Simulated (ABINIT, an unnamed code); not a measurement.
An input for ABINIT 10.8.3.22 (patched build) (Ba2H3I (P-3m1)):

```
acell 3*1.0 Angstrom
rprim 
  4.536403231722 0.000000000020 0.000000000000
  -2.268201615878 3.928640440471 0.000000000000
  0.000000000000 0.000000000000 8.119554120000
ntypat 3
znucl 56 1 53
natom 6
typat 1 1 2 2 2 3
xred 
  0.666666666667 0.333333333333 0.684719380000
  0.333333333333 0.666666666667 0.315280620000
  0.666666666667 0.333333333333 0.356100520000
  0.333333333333 0.666666666667 0.643899480000
  0.000000000000 0.000000000000 0.500000000000
  0.000000000000 0.000000000000 0.000000000000
pp_dirpath "pseudos"
pseudos "Ba.upf, H.upf, I.upf"
ecut 31
ngkpt 3 3 1
nshiftk 1
shiftk 0 0 0
kptopt 1
chksymbreak 0
istwfk *1
occopt 1
irdwfk 1
optdriver 99
bs_calctype 1
mbpt_sciss 1.567 eV
bs_loband 10
nband 27
bs_exchange_term 1
bs_coulomb_term 11
bs_coupling 0
bs_algorithm 1
bs_freq_mesh 0 10 0.1 eV
zcut 0.15 eV
ecuteps 3.6
ecutwfn 15.5
inclvkb 2
irdscr 1
indata_prefix "in"
outdata_prefix "out"
tmpdata_prefix "tmp"
```

```sh
abinit run.abi > log
```

Q: Estimate wall time and host memory on 1 MPI rank of Arm Neoverse V1, shared host.

It took 51 s; on shared hardware allow 26 s to 1.7 min. Peak host memory was 0.11 GiB.

The kernel grows as the square of the matrix size, and full diagonalisation as its cube.

[Paths, hosts, dates, memory and timing lines, banners, echoed tables and standing remarks are left out of the program output.]

[Logs are printed without paths, hosts, clocks, repeated set-up lines and the standing remarks that a program may print on its own settings, such as how far it seeks lower states.]

[Runs of the session that timed out or met a known fault of the program may be left out.]

[Hosts, paths, dates, database ids (printed as entryN), source tags and the programs' standing remarks are cut or masked in the printed files.]

[G0W0 gaps are taken among the corrected bands and points alone; a level outside them can change the order at an edge.]

[Where the unnamed code stands beside ABINIT at settings called matched, ABINIT's density can come from a denser mesh and the files from another edition; pairs whose starting gaps differed by over 0.03 eV were left out, so agreement reads better than it is.]
